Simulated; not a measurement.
## Magnetic state of EuMn2As2 from several starts

A self-consistent run ends on one state, which hangs on the start. Several orders of EuMn2As2 are therefore started and their energies compared.

Method: PBEsol with U = 6 eV on Eu f; plane-wave spin-polarised DFT, collinear, default PAW files, self-consistent single point.

This is a report of a sequence of runs, with most program output left out.

In doubt: warnings of the run leave room for a lower electronic state (steps 2, 6), so energies may not be the lowest and differences between runs may mislead; couplings from runs with rigid moments are approximate, which bears on exchange couplings and what follows from them.

## 1. Starting point

It takes space group P-3m1 (No. 164, trigonal). Conventional cell: a = 4.015 Å, b = 4.015 Å, c = 7.125 Å, α = 90.00°, β = 90.00°, γ = 120.00°. Eu has 6 As at 3.04 Å nearest. Nearest to Mn lie 4 As at 2.42 to 2.45 Å. Nearest to As lie 4 Mn at 2.42 to 2.45 Å and 3 Eu at 3.04 Å. Farther neighbours are not listed.

As a file:

```cif
data_structure
_symmetry_space_group_name_H-M 'P-3m1'
_symmetry_Int_Tables_number 164
_cell_length_a 4.0148
_cell_length_b 4.0148
_cell_length_c 7.1247
_cell_angle_alpha 90.000
_cell_angle_beta 90.000
_cell_angle_gamma 120.000
_cell_volume 99.46
loop_
_atom_site_label
_atom_site_type_symbol
_atom_site_symmetry_multiplicity
_atom_site_Wyckoff_symbol
_atom_site_fract_x
_atom_site_fract_y
_atom_site_fract_z
_atom_site_occupancy
Eu1 Eu 1 a 0.00000 0.00000 0.00000 1
Mn1 Mn 2 d 0.66667 0.33333 0.38568 1
As1 As 2 d 0.66667 0.33333 0.72484 1
```

## 2. Run 1 (ferro +++)

The density is converged from the given moments; the state reached depends on that start.

All moments start parallel, the simplest order.

input.yaml

```yaml
crystal:
  lattice:
    - [4.014804645, 0.0, 0.0]
    - [-2.0074023225, 3.4769228138, 0.0]
    - [0.0, 0.0, 7.124742]
  atoms:
    - { symbol: Eu, position: [0.0, 0.0, 0.0], spin: 7.0 }
    - { symbol: Mn, position: [0.66666667, 0.33333333, 0.385679], spin: 3.5 }
    - { symbol: Mn, position: [0.33333333, 0.66666667, 0.614321], spin: 3.5 }
    - { symbol: As, position: [0.66666667, 0.33333333, 0.724843] }
    - { symbol: As, position: [0.33333333, 0.66666667, 0.275157] }
magnetization:
  spin_polarized: true
kpoints:
  mp_grid: { grid: [12, 12, 6] }
hamiltonian:
  xc: pbesol
  hubbard: { sites: [{ species: Eu, l: f, u_eff: 6.0 }] }
scf:
  occupations: { method: fermi_dirac, width: 0.1 }
checkpoint:
  write: ground.run
  compress: false
  write_wavefunctions: false
  write_every: 100000
```

Started as:

```
$ dft run input.yaml --threads 8 --pin off --max-ram 15360MiB --backend cpu --events-out ev --progress --plain --runs-dir out
```

The job ended after 36 s (8 threads of Arm Neoverse V2, shared host; peak memory 1.6 GiB; 4.2 min of CPU time).

Site moment by atom:

| atom | site moment (μB) |
| --- | --- |
| Eu1 | 6.86 |
| Mn2 | -2.55 |
| Mn3 | -2.55 |
| As4 | 0.07 |
| As5 | 0.07 |

The run ends ferrimagnetic, with moments up to 6.86 μB; some typed moments turned over.

## 3. Order 2, typed as antiferro q=(0,1/2,1/2) +−+−−+

Wavevectors q are in fractions of the reciprocal vectors of the first cell as typed.

Now an order with opposed moments, at the same cutoff and smearing.

The cell is doubled to 10 atoms to hold this order.

input.yaml, the sections that differ from step 2:

```yaml
crystal:
  lattice:
    - [4.014804645, 0.0, 0.0]
    - [-4.014804645, 6.9538456276, 0.0]
    - [-2.0074023225, 3.4769228138, 7.124742]
  atoms:
    - { symbol: Eu, position: [0.0, 0.0, 0.0], spin: 7.0 }
    - { symbol: Eu, position: [0.0, 0.5, 0.0], spin: -7.0 }
    - { symbol: Mn, position: [0.66666667, 0.973827165, 0.385679], spin: 3.5 }
    - { symbol: Mn, position: [0.66666667, 0.473827165, 0.385679], spin: -3.5 }
    - { symbol: Mn, position: [0.33333333, 0.026172835, 0.614321], spin: -3.5 }
    - { symbol: Mn, position: [0.33333333, 0.526172835, 0.614321], spin: 3.5 }
    - { symbol: As, position: [0.66666667, 0.804245165, 0.724843] }
    - { symbol: As, position: [0.66666667, 0.304245165, 0.724843] }
    - { symbol: As, position: [0.33333333, 0.195754835, 0.275157] }
    - { symbol: As, position: [0.33333333, 0.695754835, 0.275157] }
kpoints:
  mp_grid: { grid: [11, 11, 11] }
# magnetization, hamiltonian, scf, checkpoint: as in step 2
```

Elapsed: 5 min, on 8 threads; peak memory 10 GiB.

Residual by cycle:

cycle, log10 residual and a bar from the least value:
```
        1        0.7 ##############################
        2        0.4 ###########################
        3        0.1 ########################
        4       -0.5 #################
        5       -0.4 ##################
        6       -0.7 ###############
        7       -1.4 #######
        8       -2.1 
        9       -1.8 ###
```

The run was cut off at its time limit.

After 9 cycles the residual stands at 0.015.

The program's message: “Error: SIGTERM received: cancelled by the caller after 9 completed SCF iterations”

## 4. Start 3: antiferro q=(0,1/2,1/2) +−−+−+

The cell is doubled to 10 atoms to hold this order.

Edit input.yaml of step 3 so:

```diff
@@ -8,4 +8,4 @@
     - { symbol: Eu, position: [0.0, 0.5, 0.0], spin: -7.0 }
-    - { symbol: Mn, position: [0.66666667, 0.973827165, 0.385679], spin: 3.5 }
-    - { symbol: Mn, position: [0.66666667, 0.473827165, 0.385679], spin: -3.5 }
+    - { symbol: Mn, position: [0.66666667, 0.973827165, 0.385679], spin: -3.5 }
+    - { symbol: Mn, position: [0.66666667, 0.473827165, 0.385679], spin: 3.5 }
     - { symbol: Mn, position: [0.33333333, 0.026172835, 0.614321], spin: -3.5 }
```

It took 5 min on 8 threads; peak memory 11 GiB.

Residual by cycle:

cycle, log10 residual and a bar from the least value:
```
        1        0.7 ##############################
        2        0.3 ###########################
        3        0.3 ############################
        4       -0.5 #######################
        5       -1.3 ##################
        6       -1.8 ################
        7       -2.5 ############
        8       -1.3 ##################
        9       -2.9 #########
       10       -3.9 ####
       11       -4.5
```

The run was cut off at its time limit.

After 11 cycles the residual stands at 2.9e-5.

## 5. Run 4 (antiferro q=(0,1/2,1/2) +−+−+−)

This order needs a doubled cell of 10 atoms.

input.yaml, the sections that differ from step 4:

```yaml
crystal:
  lattice:
    - [4.014804645, 0.0, 0.0]
    - [-4.014804645, 6.9538456276, 0.0]
    - [-2.0074023225, 3.4769228138, 7.124742]
  atoms:
    - { symbol: Eu, position: [0.0, 0.0, 0.0], spin: 7.0 }
    - { symbol: Eu, position: [0.0, 0.5, 0.0], spin: -7.0 }
    - { symbol: Mn, position: [0.66666667, 0.973827165, 0.385679], spin: 3.5 }
    - { symbol: Mn, position: [0.66666667, 0.473827165, 0.385679], spin: -3.5 }
    - { symbol: Mn, position: [0.33333333, 0.026172835, 0.614321], spin: 3.5 }
    - { symbol: Mn, position: [0.33333333, 0.526172835, 0.614321], spin: -3.5 }
    - { symbol: As, position: [0.66666667, 0.804245165, 0.724843] }
    - { symbol: As, position: [0.66666667, 0.304245165, 0.724843] }
    - { symbol: As, position: [0.33333333, 0.195754835, 0.275157] }
    - { symbol: As, position: [0.33333333, 0.695754835, 0.275157] }
# magnetization, kpoints, hamiltonian, scf, checkpoint: as in step 4
```

Wall time 5 min (8 threads); peak memory 11 GiB.

Residual by cycle:

cycle, log10 residual and a bar from the least value:
```
        1        0.7 ##############################
        2        0.3 ###########################
        3        0.3 ############################
        4       -0.5 #######################
        5       -1.3 ###################
        6       -1.8 ################
        7       -2.5 ############
        8       -1.5 ##################
        9       -2.9 #########
       10       -3.9 ####
       11       -4.6
```

The run was cut off at its time limit.

After 11 cycles the residual stands at 2.6e-5.

## 6. Order 5, typed as antiferro q=(0,0,1/2) +−+−+−

A self-consistent run from these starting moments shows which magnetic state they lead to.

This order needs a doubled cell of 10 atoms.

input.yaml, the sections that differ from step 5:

```yaml
crystal:
  lattice:
    - [4.014804645, 0.0, 0.0]
    - [-2.0074023225, 3.4769228138, 0.0]
    - [0.0, 0.0, 14.249484]
  atoms:
    - { symbol: Eu, position: [0.0, 0.0, 0.0], spin: 7.0 }
    - { symbol: Eu, position: [0.0, 0.0, 0.5], spin: -7.0 }
    - { symbol: Mn, position: [0.66666667, 0.33333333, 0.1928395], spin: 3.5 }
    - { symbol: Mn, position: [0.66666667, 0.33333333, 0.6928395], spin: -3.5 }
    - { symbol: Mn, position: [0.33333333, 0.66666667, 0.3071605], spin: 3.5 }
    - { symbol: Mn, position: [0.33333333, 0.66666667, 0.8071605], spin: -3.5 }
    - { symbol: As, position: [0.66666667, 0.33333333, 0.3624215] }
    - { symbol: As, position: [0.66666667, 0.33333333, 0.8624215] }
    - { symbol: As, position: [0.33333333, 0.66666667, 0.1375785] }
    - { symbol: As, position: [0.33333333, 0.66666667, 0.6375785] }
kpoints:
  mp_grid: { grid: [12, 12, 3] }
# magnetization, hamiltonian, scf, checkpoint: as in step 5
```

It took 2.2 min on 8 threads; peak memory 2.8 GiB; 17 min of CPU time.

The run ends antiferromagnetic, with moments up to 6.85 μB, 8.56 meV an atom below the first run in free energy.

## 7. Energies of the orders

Lowest of the starts tried; no proof of the ground state; «order kept» is no where a typed moment turned over or fell under 0.15 μB. Ranking, by row:

| typed order | final state | order kept | energy over the lowest (meV an atom) | energy (meV a magnetic atom) | largest moment (μB) | net moment (μB a cell) | atoms |
| --- | --- | --- | --- | --- | --- | --- | --- |
| antiferro q=(0,0,1/2) +-+-+- | antiferromagnetic | yes | 0 | 0 | 6.854 | 0 | 10 |
| ferro +++ | ferrimagnetic | no | 8.559 | 14.26 | 6.864 | 1.788 | 5 |

## 8. Results

| Property | Result |
| --- | --- |
| lowest of the finished runs | antiferromagnetic (typed antiferro q=(0,0,1/2) +−+−+−) |
| largest site moment in that state | 6.85 μB |
| net moment a cell in that state | 0 μB |
| next state | ferrimagnetic, 14.3 meV a magnetic atom higher |

What this shows: Of the runs that finished, the antiferromagnetic state from the start «antiferro q=(0,0,1/2) +−+−+−» lies lowest, with moments up to 6.85 μB, 14 meV a magnetic atom below the next, a ferrimagnetic state. 1 of 2 starts lost or turned typed moments, so their energies belong to the state reached, not the one typed. A coupling run on the lowest state with moments reads a negative rotation (-481 meV a cell at q = (0.00, 0.00, 0.00) of its cell, a point of a coarse mesh), so another order, collinear or not, may lie lower; for orders in the ranking the self-consistent energies outweigh this reading. Not in the ranking, since the run did not finish: «antiferro q=(0,1/2,1/2) +−+−−+», «antiferro q=(0,1/2,1/2) +−−+−+» and «antiferro q=(0,1/2,1/2) +−+−+−». When it was cut, «antiferro q=(0,1/2,1/2) +−+−−+» had a Harris–Foulkes energy 28 meV an atom below the lowest ranked state, so the ranking may miss the ground state. When it was cut, «antiferro q=(0,1/2,1/2) +−−+−+» had a Harris–Foulkes energy 8.3 meV an atom below the lowest ranked state, so the ranking may miss the ground state.

To bear in mind: Only free energies at a smearing of 0.1 eV are compared; with states at the Fermi level the differences shift at zero width. Only 2 distinct end states were reached, which is no proof of the ground state: further patterns and wavevectors are not in the ranking. The cell is a computed entry of a database, at its computed volume; whether it is the phase that this substance takes at low temperature was not checked, so the results belong to this structure alone. The 4f shell is half filled, so it carries no orbital moment to first order.

[Logs and program files are shortened in this print: banners, set-up blocks, solver, clock and traceback lines can be left out without a mark of their own.]

[Logs are printed without paths, hosts, clocks, repeated set-up lines and the standing remarks that a program may print on its own settings, such as how far it seeks lower states.]

[Hosts, paths, dates, database ids (printed as entryN), source tags and the programs' standing remarks are cut or masked in the printed files.]

[Where a cell is said to come from a database of computed structures, the database is the Materials Project.]
